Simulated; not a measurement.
# SrClF (P4/nmm): V_Cl, q = −1, part 2 of 2

Wanted: the geometry of V_Cl at charge −1 in SrClF (P4/nmm), and the states that it brings. We take a cell of 24 host atoms with 1 Cl taken out.

Plane-wave PAW DFT, PBEsol; relaxation and single points of a defect supercell at fixed charge in a uniform background.

So far: The starting structure; Relaxation, PBEsol.

### 3. Levels and charges at this geometry

Level of this step: plane-wave PAW DFT, PBEsol; single point of a charged defect supercell on the structure relaxed with PBEsol; PAW set soft_1.

The relaxed structure is kept and the sampling changed to a 2×2×2 shifted mesh. This run also reports how far each state near the gap is spread.

The sampling is now a 2×2×2 shifted mesh.

File qm1.point/input.yaml:

```yaml
crystal:
  checkpoint: "../qm1.relax.run"
  host: checkpoint
total_charge: -1
basis:
  ecutwfc: 420
  xc_grid: 2
hamiltonian:
  xc: pbesol
  pseudopotentials: { kind: paw, paw: { folder: soft_1 }, xc_functional: pbe }
kpoints:
  mp_grid: { grid: [2, 2, 2], shift: [0.5, 0.5, 0.5] }
scf:
  occupations: { method: fermi_dirac, width: 0.01 }
  max_iter: 60
output:
  forces: true
  eigenvalues: true
  charged_corrections:
    epsilon: [3.01, 3.01, 2.95]
    static_epsilon: [8.94, 8.94, 8.62]
    defect_position: [0.821808, 0.571808, 0.75]
  eigenstates: { localisation: true }
  populations: true
  band_densities: [{ bands: [v1, v1] }, { bands: [c1, c1] }]
  write_density: true
  write_potential: true
  volumetric_format: npy
  elf: true
checkpoint:
  read: "../qm1.relax.run"
  write: "../qm1.point.run"
  compress: false
  write_wavefunctions: false
  write_every: 100000
```

Run with:

```
$ dft run input.yaml --threads 4 --pin off --max-ram 15073MiB --backend cpu --events-out ev --progress --plain --runs-dir out
```

Numbers of over 12 decimals in the logs are rounded to 6 here.

What it wrote:

```text
[...]
crystal.checkpoint: the structure is that of <dir>, a `relax` run, at its step 4: its result, under pbesol at a charge of -1 e; 23 atoms read, 0 with a starting moment; crystal.structure_sha256 for this input is
[...]
Crystal: 23 atoms, lattice volume = 461.544 Å³
Basis set: ecut = 420 eV, 9051 PW (Γ), exchange–correlation on 128×128×128 points (8 copies of the dense FFT grid, shifted against one another)
Bands: 116, of which v1, the nominal top of the filled ones, is band 93 counted from 1 (92 counted from 0)
Symmetry: 1 space group operations
[...]
k-points: 4 of 8 (time reversal used)
[...]
Stability of the state it starts from, as read at its close in the unpolarized treatment: not read negative (Ritz values of 1 − χ₀K, real part plus size of imaginary part, from 1.1 to 1.7, by its mixing steps under no symmetry)
[...]
iter 1 solved again at ethr=5.15e-5 eV; its pass at ethr=3.10e-3 eV (dr2=9.57e-2 eV) is discarded
[...]
SCF iter   8: F=-41809.354267 eV  HF=-41809.354267 eV  |F-HF|=1.38e-8  |Δ(HF+E_count)|=   7.31e-8  Δρ=3.07e-6  dr2=3.33e-8  ethr=5.38e-11  ⟨swp⟩=8.8  Hψ=3414  notcnv=0
SCF 1 converged in 8 iterations: F = -41809.354267 eV  dr2 = 3.33e-8
[...]
SCF converged after 8 iterations
Free energy (F): -41809.354267 eV
[...]
Internal energy: -41809.354267 eV  (E = F + TS)
E sigma→0 (E₀):  -41809.354267 eV
Fermi energy:    9.972260 eV
[...]
--- Forces (eV/Å), atoms counted from 1 ---
  atom   1  Sr     0.15209758    -0.15182312    -0.07750814
  atom   2  Sr    -0.15227088    -0.15274446    -0.07724500
  atom   3  Sr     0.15095117     0.15241227    -0.07726878
  atom   4  Sr    -0.15181396     0.15360810    -0.07779559
  [... 2 atoms left out ...]
  atom   7  Sr     0.00161524     0.00089637     0.18302746
  [... 7 atoms left out ...]
  atom  15  Cl     0.05469234     0.05329349    -0.07734649
  [... 1 atom left out ...]
  atom  17  F      0.00033239     0.15462243     0.13162217
  [... 1 atom left out ...]
  atom  19  F      0.00013357    -0.15409477     0.13184854
  atom  20  F      0.15410228    -0.00102489     0.13157638
  atom  21  F     -0.15351892    -0.00050690     0.13148501
  [... 2 atoms left out ...]
  max |Σ_I F_I| component: 6.36e-5 eV/Å
[...]
F Makov-Payne    = n/a  (the rows are of the electrons' constant alone; dft place-levels tells what screens the charge)
[...]
--- Band table (eV) ---
[...]
[... further k-points left out ...]
--- Löwdin populations: 23 sites ---
  site symbol       q [e]
     0     Sr      8.4659
     1     Sr      8.4659
     2     Sr      8.4660
     3     Sr      8.4658
  [... 2 atoms left out ...]
     6     Sr      8.4931
  [... 7 atoms left out ...]
    14     Cl      7.7044
  [... 1 atom left out ...]
    16      F      7.7786
  [... 1 atom left out ...]
    18      F      7.7786
    19      F      7.7786
    20      F      7.7786
  [... 2 atoms left out ...]
  spilling = 0.013044 (of n_electrons = 186.000000)
--- Band densities, each state counted as filled ---
  window                                       electrons  max residual (eV)  cut levels
  bands: [v1, v1]                               2.000000             2.7e-9           0
  bands: [c1, c1]                               2.000000             1.1e-4           1
```

Wall time 13 s (4 threads of Arm Neoverse V2, shared host); peak memory 1.3 GiB; 49 s of CPU time.

Under PBEsol at a 2×2×2 shifted mesh the largest force component on this structure is 0.18 eV/Å, so it isn't at rest in these settings.

States next to the filling edge at the first k-point, on the run's own zero (eigenstates.tsv). The participation number counts the atoms that a state is spread over, of 23; bands count from 0.

```csv
spin,band,energy (eV),occupation,participation,largest share on,share
both,87,3.917,2.00,6.5,Cl10,0.23
both,88,3.963,2.00,6.4,Cl11,0.23
both,89,4.000,2.00,6.6,Cl9,0.25
both,90,4.000,2.00,6.6,Cl9,0.25
both,91,4.033,2.00,6.0,Cl9,0.34
both,92,9.703,2.00,11.7,Sr7,0.14
both,93,11.245,0.00,12.8,Sr1,0.13
both,94,11.245,0.00,12.8,Sr2,0.13
both,95,11.556,0.00,13.0,Sr7,0.16
both,96,11.832,0.00,16.6,Sr7,0.11
both,97,11.867,0.00,16.7,Sr5,0.12
```

Under PBEsol at the first k-point of a 2×2×2 shifted mesh, the highest filled state is spread over 12 of 23 atoms, and the lowest empty one, 1.54 eV above it, is spread over 13 of 23 atoms.

Löwdin populations of the atoms near the centre, and their excess over far atoms of the same element, which can also hold differences between inequivalent host sites (the log counts sites from 0):

```csv
atom,distance from the centre (Å),electrons,excess
Sr7,3.00,8.493,0.154
Sr2,3.04,8.466,0.127
Sr4,3.04,8.466,0.126
Sr1,3.05,8.466,0.127
Sr3,3.05,8.466,0.127
F20,3.21,7.779,-0.003
F17,3.21,7.779,-0.003
F19,3.22,7.779,-0.003
```

Smooth density of the highest filled band in the ab plane at fractional z = 0.750, through the centre, with atoms of Sr and Cl within 0.45 Å of it.

Ten steps, logarithmic in the rise over the least value, from '0' (0.000 Å⁻³) to '9' (0.058 Å⁻³), each cell a mean:
```
3322221111001478731101123
3334321100000146545300112
3445432100000256676200112
2334322210011356543343333
4234333321022113467776655
5433334443243025789888776
6532234555465146899999887
7531123455466247899999988
7631012332465247899999998
8641001110354157899999999
8740000000121157899999999
9743420000010046899999999
9736620100001225799999999
8646445320001454688999998
6356587531112356457888887
4266587642235765644666665
1144256532246885551333322
2122024322245775231012444
4210001111234553101135666
3100000110123332000125545
2000002222112221100002254
4210012233102233210001356
4321012223102455420001345
4322111222102567630001234
```
Columns run along a (9.0 Å), rows up along b (9.0 Å). Atoms in or near the plane, at fractional coordinates: Sr at (0.14, 0.40), Sr at (0.65, 0.89), Sr at (0.10, 0.85), Sr at (0.60, 0.35), Cl at (0.32, 0.07), Cl at (0.43, 0.68), Cl at (0.93, 0.17).

Smooth density of the lowest empty band in the ab plane at fractional z = 0.750, through the centre, with atoms of Sr and Cl within 0.45 Å of it.

Ten steps, logarithmic in the rise over the least value, from '0' (0.01 × 1e-2 Å⁻³) to '9' (1.42 × 1e-2 Å⁻³), each cell a mean:
```
5432123222211379953322345
4366412210123457668631234
4578733320124688799620012
4457634431123577666410002
2235445553133235777643211
1234456665464157899865311
1122356676676258999875311
2101245566787358999875312
3200133334898357888753234
5300122203786257776532456
7513322111442367765214677
8647742221221467652036788
9769843432222367631357899
9768667643345546424677899
8667699753347860266777889
6478689754346763467766777
3267656653334458745554444
3245423443332258742224665
5333311223332345542247887
5321112322233333332258876
4100014421223333322235666
6431113541223445432101367
6543222354323567653211356
6543333334322579863222456
```
Columns run along a (9.0 Å), rows up along b (9.0 Å). Atoms in or near the plane, at fractional coordinates: Sr at (0.14, 0.40), Sr at (0.65, 0.89), Sr at (0.10, 0.85), Sr at (0.60, 0.35), Cl at (0.32, 0.07), Cl at (0.43, 0.68), Cl at (0.93, 0.17).

Electrostatic potential energy in the ab plane at fractional z = 0.750, through the centre, with atoms of Sr and Cl within 0.45 Å of it. With pseudopotentials it is smooth inside the atoms' cores, unlike the true potential.

Ten even steps from '_' (-120 eV) to '@' (14 eV), each cell a mean:
```
@@%%%%@@@@@@@@@@%%@@@@@@@@@@%%++==**%%@@@@@@@@@@@@
%%**++##%%@@@@@@@@@@@@@@@@%%**..__..**%%@@@@@@@@@@
##::__::**%%@@@@@@@@@@@@@@%%**______++%%@@@@@@@@%%
**..____==%%@@@@@@@@@@@@@@@@%%==..::**%%@@@@@@@@@@
%%==....++%%@@@@@@@@@@@@@@@@@@%%####%%@@@@@@@@@@@@
@@%%****%%%%@@@@@@%%##%%@@@@@@@@@@@@@@@@@@@@@@@@@@
@@@@@@%%@@@@@@@@%%******##@@@@@@@@@@@@@@@@@@@@@@@@
@@@@@@@@@@@@@@@@%%********%%@@@@@@@@@@@@@@@@@@@@@@
@@@@@@@@@@@@@@@@@@##****##@@@@@@@@@@@@@@@@@@@@@@@@
@@@@@@@@@@@@@@@@@@@@%%##%%@@@@@@@@@@@@@@@@@@@@@@@@
@@@@@@@@@@@@@@@@@@@@@@@@@@@@@@@@@@@@@@@@@@@@@@@@@@
@@@@%%%%%%@@@@@@@@@@@@@@@@@@@@@@@@@@@@@@@@@@@@@@@@
@@%%**--++##@@@@@@@@@@@@@@%%%%%%@@@@@@@@@@@@@@@@@@
@@##::____==%%@@@@@@@@@@%%##++==**%%@@@@@@@@@@@@@@
@@##::____--%%@@@@@@@@@@%%++____::##@@@@@@@@@@@@@@
@@%%**--::++%%@@@@@@@@@@%%++______**%%@@@@@@@@@@@@
@@@@%%%%##%%@@@@@@@@@@@@@@##==..--##%%@@@@@@@@@@@@
@@@@@@@@@@@@@@@@@@@@@@@@@@@@%%####%%@@@@@@@@%%##%%
%%@@@@@@@@@@@@@@@@@@@@@@@@@@@@@@@@@@@@@@@@##******
##@@@@@@@@@@@@%%@@@@@@@@@@@@@@@@@@@@@@@@@@##******
##@@@@@@@@@@%%####%%@@@@@@@@@@@@@@@@@@@@@@%%******
%%@@@@@@@@@@##******%%@@@@@@@@@@@@@@@@@@@@@@%%####
@@@@@@@@@@@@##******%%@@@@@@@@@@@@@@@@@@@@@@@@@@@@
@@@@@@@@@@@@%%##**##%%@@@@@@@@%%%%%%@@@@@@@@@@@@@@
```
Columns run along a (9.0 Å; values clipped at the 3rd and 97th percentile), rows up along b (9.0 Å). Atoms in or near the plane, at fractional coordinates: Sr at (0.14, 0.40), Sr at (0.65, 0.89), Sr at (0.10, 0.85), Sr at (0.60, 0.35), Cl at (0.32, 0.07), Cl at (0.43, 0.68), Cl at (0.93, 0.17).

### 4. Single point

The energy is taken again at a 2×2×2 shifted mesh, on the same structure.

File qm1.s4/input.yaml:

```yaml
crystal:
  checkpoint: "../qm1.relax.run"
  host: checkpoint
total_charge: -1
basis:
  ecutwfc: 420
  xc_grid: 2
hamiltonian:
  xc: pbesol
  pseudopotentials: { kind: paw, paw: { folder: soft_1 }, xc_functional: pbe }
kpoints:
  mp_grid: { grid: [2, 2, 2], shift: [0.5, 0.5, 0.5] }
scf:
  occupations: { method: fermi_dirac, width: 0.01 }
  max_iter: 60
  eigensolver: { kind: davidson }
output:
  forces: true
  eigenvalues: true
  charged_corrections:
    epsilon: [3.01, 3.01, 2.95]
    static_epsilon: [8.94, 8.94, 8.62]
    defect_position: [0.821808, 0.571808, 0.75]
checkpoint:
  write: "../qm1.s4.run"
  compress: false
  write_wavefunctions: false
  write_every: 100000
```

What it wrote:

```text
[...]
Crystal: 23 atoms, lattice volume = 461.544 Å³
Basis set: ecut = 420 eV, 9051 PW (Γ), exchange–correlation on 128×128×128 points (8 copies of the dense FFT grid, shifted against one another)
Bands: 116, of which v1, the nominal top of the filled ones, is band 93 counted from 1 (92 counted from 0)
Symmetry: 1 space group operations
[...]
k-points: 4 of 8 (time reversal used)
[...]
SCF iter   1: F=—  HF=-41846.417165 eV  |F-HF|=—  |Δ(HF+E_count)|=         —  Δρ=1.91e-1  dr2=1.74e2  ethr=1.00e-1  ⟨swp⟩=7.2  Hψ=1694  notcnv=0
[...]
SCF iter   2: F=—  HF=-41813.032020 eV  |F-HF|=—  |Δ(HF+E_count)|=    3.34e1  Δρ=2.82e-2  dr2=1.13e1  ethr=6.87e-3  ⟨swp⟩=9.0  Hψ=2319  notcnv=0  defer=8
[...]
SCF converged after 12 iterations
Free energy (F): -41809.354267 eV
[...]
Internal energy: -41809.354267 eV  (E = F + TS)
E sigma→0 (E₀):  -41809.354267 eV
Fermi energy:    9.972251 eV
[...]
--- Forces (eV/Å), atoms counted from 1 ---
  atom   1  Sr     0.15211505    -0.15184290    -0.07745638
  atom   2  Sr    -0.15228818    -0.15276426    -0.07719660
  atom   3  Sr     0.15096962     0.15243211    -0.07721920
  atom   4  Sr    -0.15183266     0.15362800    -0.07775007
  [... 2 atoms left out ...]
  atom   7  Sr     0.00161745     0.00089432     0.18300054
  [... 7 atoms left out ...]
  atom  15  Cl     0.05468865     0.05328934    -0.07734462
  [... 1 atom left out ...]
  atom  17  F      0.00033079     0.15463041     0.13163610
  [... 1 atom left out ...]
  atom  19  F      0.00013245    -0.15410282     0.13186281
  atom  20  F      0.15411178    -0.00102504     0.13159254
  atom  21  F     -0.15353087    -0.00050677     0.13150233
  [... 2 atoms left out ...]
  max |Σ_I F_I| component: 2.08e-5 eV/Å
[...]
--- Band table (eV) ---
[...]
[... further k-points left out ...]
```

Elapsed: 15 s, on 4 threads; peak memory 1.3 GiB; 58 s of CPU time.

Under PBEsol at a 2×2×2 shifted mesh the largest force component on this structure is 0.18 eV/Å, so it isn't at rest in these settings. Filled and empty levels lie 0.54 eV apart.

### 5. Single point on the relaxed structure

The energy is taken again at a 2×2×2 shifted mesh, on the same structure.

qm1.s5/input.yaml, as its differences from qm1.s4/input.yaml of step 4:

```diff
@@ -15,3 +15,3 @@
   max_iter: 60
-  eigensolver: { kind: davidson }
+  mixing: { algorithm: broyden }
 output:
@@ -24,3 +24,3 @@
 checkpoint:
-  write: "../qm1.s4.run"
+  write: "../qm1.s5.run"
   compress: false
```

What it wrote:

```text
[...]
Crystal: 23 atoms, lattice volume = 461.544 Å³
Basis set: ecut = 420 eV, 9051 PW (Γ), exchange–correlation on 128×128×128 points (8 copies of the dense FFT grid, shifted against one another)
Bands: 116, of which v1, the nominal top of the filled ones, is band 93 counted from 1 (92 counted from 0)
Symmetry: 1 space group operations
[...]
k-points: 4 of 8 (time reversal used)
[...]
SCF iter   1: F=—  HF=-41846.899116 eV  |F-HF|=—  |Δ(HF+E_count)|=         —  Δρ=1.91e-1  dr2=1.75e2  ethr=3.10e-3  ⟨swp⟩=10.8  Hψ=2899  notcnv=0  defer=38
[...]
SCF iter  11: F=-41809.354267 eV  HF=-41809.354267 eV  |F-HF|=1.27e-8  |Δ(HF+E_count)|=   2.16e-7  Δρ=4.03e-6  dr2=7.05e-8  ethr=5.38e-11  ⟨swp⟩=23.2  Hψ=2797  notcnv=0
SCF 1 converged in 11 iterations: F = -41809.354267 eV  dr2 = 7.05e-8
[...]
SCF converged after 11 iterations
Stability not checked: this state was not tested for a lower state beside it, because the mixer in use, unlike msr1, does not test its closes by its own steps (another_mixer; see scf.mixing.algorithm and scf.lower_state_search)
Free energy (F): -41809.354267 eV
[...]
Internal energy: -41809.354267 eV  (E = F + TS)
E sigma→0 (E₀):  -41809.354267 eV
Fermi energy:    9.972289 eV
[...]
--- Forces (eV/Å), atoms counted from 1 ---
  atom   1  Sr     0.15210331    -0.15182880    -0.07751952
  atom   2  Sr    -0.15227678    -0.15275052    -0.07725670
  atom   3  Sr     0.15095681     0.15241793    -0.07727970
  atom   4  Sr    -0.15181986     0.15361419    -0.07780685
  [... 2 atoms left out ...]
  atom   7  Sr     0.00161533     0.00089708     0.18301096
  [... 7 atoms left out ...]
  atom  15  Cl     0.05469416     0.05329532    -0.07735505
  [... 1 atom left out ...]
  atom  17  F      0.00033205     0.15462002     0.13162924
  [... 1 atom left out ...]
  atom  19  F      0.00013369    -0.15409238     0.13185571
  atom  20  F      0.15409983    -0.00102501     0.13158343
  atom  21  F     -0.15351644    -0.00050672     0.13149216
  [... 2 atoms left out ...]
  max |Σ_I F_I| component: 3.92e-5 eV/Å
[...]
--- Band table (eV) ---
[...]
[... further k-points left out ...]
```

Wall time 11 s (4 threads); peak memory 1.2 GiB.

Under PBEsol at a 2×2×2 shifted mesh the largest force component on this structure is 0.18 eV/Å, so it isn't at rest in these settings. Filled and empty levels lie 0.54 eV apart.

### 6. A series in threads

qm1.s0/input.yaml, as its differences from qm1.s5/input.yaml of step 5:

```diff
@@ -15,3 +15,2 @@
   max_iter: 60
-  mixing: { algorithm: broyden }
 output:
@@ -24,3 +23,3 @@
 checkpoint:
-  write: "../qm1.s5.run"
+  write: "../qm1.s0.run"
   compress: false
```

Single points on the same structure, on Arm Neoverse V2, shared host:

```csv
setting,threads,energy less the last (eV),largest force (eV/Å),SCF cycles,time,peak memory (GiB)
1,1,0.0000,0.183,10,41 s,0.72
2,2,0.0000,0.183,10,21 s,0.90
4,4,0.0000,0.183,10,11 s,1.2
8,4,0.0000,0.183,10,11 s,1.2
```

From the caveats of place-levels on the PBEsol run of this state at a 2×2×2 shifted mesh, each cut to its opening words:

- charge −1: its alignment with the host at atomic sites is doubtful: the cell is too small to show whether the defect's potential has decayed: take a larger one

### 7. Outcome

```
charge                                                                 : −1
total moment                                                           : none, the run has no spin polarisation
energy gained in the first finished relaxation of this state as set up : 0.22 eV, from the randomly displaced start
largest displacement from the ideal sites                              : 0.06 Å
atoms nearest to the centre                                            : Sr 3.00, Sr 3.04, Sr 3.04, Sr 3.05, Sr 3.05, F 3.21, F 3.21, F 3.22, F 3.22 Å
correction by place-levels, image charge and alignment (PBEsol)        : 0.75 eV
highest filled state at the first k-point                              : spread over 12 of 23 atoms
lowest empty state at the first k-point                                : 1.54 eV above it, spread over 13 of 23 atoms
```

What this shows: At charge −1 the cell relaxes by 0.22 eV from its start (a figure that depends in part on that start) in its first finished relaxation; after the last one (PBEsol) atoms stand up to 0.06 Å from the ideal sites; at the first k-point the highest filled state is spread over 12 of 23 atoms and the lowest empty one lies 1.54 eV above it. place-levels (PBEsol) holds charge −1 at 0 μB, and puts (0/−1) at 5.63 eV above the valence top, with a gap of 5.71 eV. The energy fell by 0.223 eV from the randomly displaced start; against the sites as typed, Sr7 ends farthest off, by 0.06 Å, once the mean shift is taken out. Under PBEsol at a 2×2×2 shifted mesh the largest force component on this structure is 0.18 eV/Å, so it isn't at rest in these settings. Against a neutral run at the same places, place-levels reads the difference in charge as narrow (0.95 Å where it is widest against the cell, wide from 1.22 Å); the carrier so read can be that of either run. Limits: the images are only 8.2 Å apart; PBEsol makes the gap too small and tends to spread out bound carriers; force components of up to 0.18 eV/Å remain in a run at the final settings.

[Logs are printed without paths, hosts, clocks, repeated set-up lines and the standing remarks that a program may print on its own settings, such as how far it seeks lower states.]

[Hosts, paths, dates, database ids (printed as entryN), source tags and the programs' standing remarks are cut or masked in the printed files.]

[A defect's name tells the site on which it was built; relaxed atoms can leave that site.]

[For some hosts the program warned that the k-mesh of the response run may be too coarse for force constants and the static dielectric constant; such warnings are not shown here.]
